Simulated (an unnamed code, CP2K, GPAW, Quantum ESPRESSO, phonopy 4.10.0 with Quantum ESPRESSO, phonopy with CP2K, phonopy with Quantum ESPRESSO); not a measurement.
# Ta: vibrational entropy S against temperature, fitted and tested on a withheld row

System: Ta, 1 Ta in the cell, space group Im-3m. Cell as run: a = 2.874, b = 2.874, c = 2.874 Å, angles 70.5, 109.5, 70.5°, 1 atoms.

Method: DFT PBE, plane waves, GBRV ultrasoft pseudopotentials (phonopy 4.10.0 with Quantum ESPRESSO 7.5). Settings shared by all rows: X PBE, P GBRV ultrasoft, cutoff 40 Ry, smearing width 0.00735 Ry, 5×5×5 k-mesh, own relaxed cell on, 3×3×3 supercell, displacement 0.02 Å, n displaced cells 1. These are harmonic frequencies at zero temperature: anharmonic shifts and linewidths and thermal expansion are left out. Spin-orbit coupling is left out, which can matter for the heavy elements here. The q mesh stands for a supercell only 8.6 Å across, so branches between the solved wavevectors are rough.

Harmonic thermodynamic functions per atom, summed by phonopy over a mesh off the zone centre; melting is ignored.

Results; the value marked ? is withheld:

```
temperature (K)  vibrational entropy S (J/mol-atom/K)
              0                                  0.00
             50                                  5.19
            100                                 16.34
            200                                 31.65
            300                                 41.38
            400                                 48.41
            500                                 53.91
            600                                     ?
            700                                 62.25
            800                                 65.57
            900                                 68.50
           1000                                 71.12
```

Q: Choose a law, fit it, and give the withheld vibrational entropy S (temperature = 600 K).

**Law.** At high temperature the harmonic entropy is S = 3R [ln(T/θ₀) + 1] + b/T², with kθ₀ the geometric mean of ħω, so S − 3R ln T is a straight line in 1/T² (3R = 24.943 J/(mol K), T in K). Only rows from 300 K up are used. In symbols, S − 3R ln T = c0 + c1 (10⁴/T²), with vibrational entropy S in J/mol-atom/K.

**Fit.** Least squares on 7 rows: the means are 0.0388556 for 10⁴/T² and -101.102 for S − 3R ln T; the sums about the means are Sxx = 0.00819644 and Sxy = 0.0234929. So c1 = Sxy/Sxx = 2.8662 and c0 = -101.102 − c1 × 0.0388556 = -101.213.

```
temperature (K)    10⁴/T²  S − 3R ln T  computed     fit  computed − fit
            300   0.11111    -100.8917     41.38  41.377           0.003
            400    0.0625    -101.0375     48.41  48.414          -0.004
            500      0.04    -101.1035     53.91  53.915          -0.005
            700  0.020408    -101.1562     62.25  62.252          -0.002
            800  0.015625    -101.1669     65.57  65.569           0.001
            900  0.012346    -101.1749     68.50  68.497           0.003
           1000      0.01    -101.1829     71.12  71.119           0.001
```

The intercept is 3R (1 − ln θ₀), so θ₀ = exp(1 − c0/3R) = 157 K, or 109 cm⁻¹.

**Prediction.** At temperature = 600 K, 10⁴/T² = 0.027778, the fit gives S − 3R ln T = -101.1334, so the law predicts 58.428 J/mol-atom/K. The computed value is 58.43 J/mol-atom/K, within one unit of its last digit of the prediction. The row lies between fitted rows, so this is an interpolation.

Run time: 8.7 min on 8 threads of AMD EPYC 9B14 (Zen 4), shared host (Quantum ESPRESSO, forces on displaced supercells, PBE, Ta, 1 atom in the unit cell, k-mesh 5×5×5, supercell 3×3×3).

[Host names and launcher messages were left out of these logs when they were recorded.]

[Logs are printed without paths, hosts, clocks, repeated set-up lines and the standing remarks that a program may print on its own settings, such as how far it seeks lower states.]

[Hosts, paths, dates, database ids (printed as entryN), source tags and the programs' standing remarks are cut or masked in the printed files.]
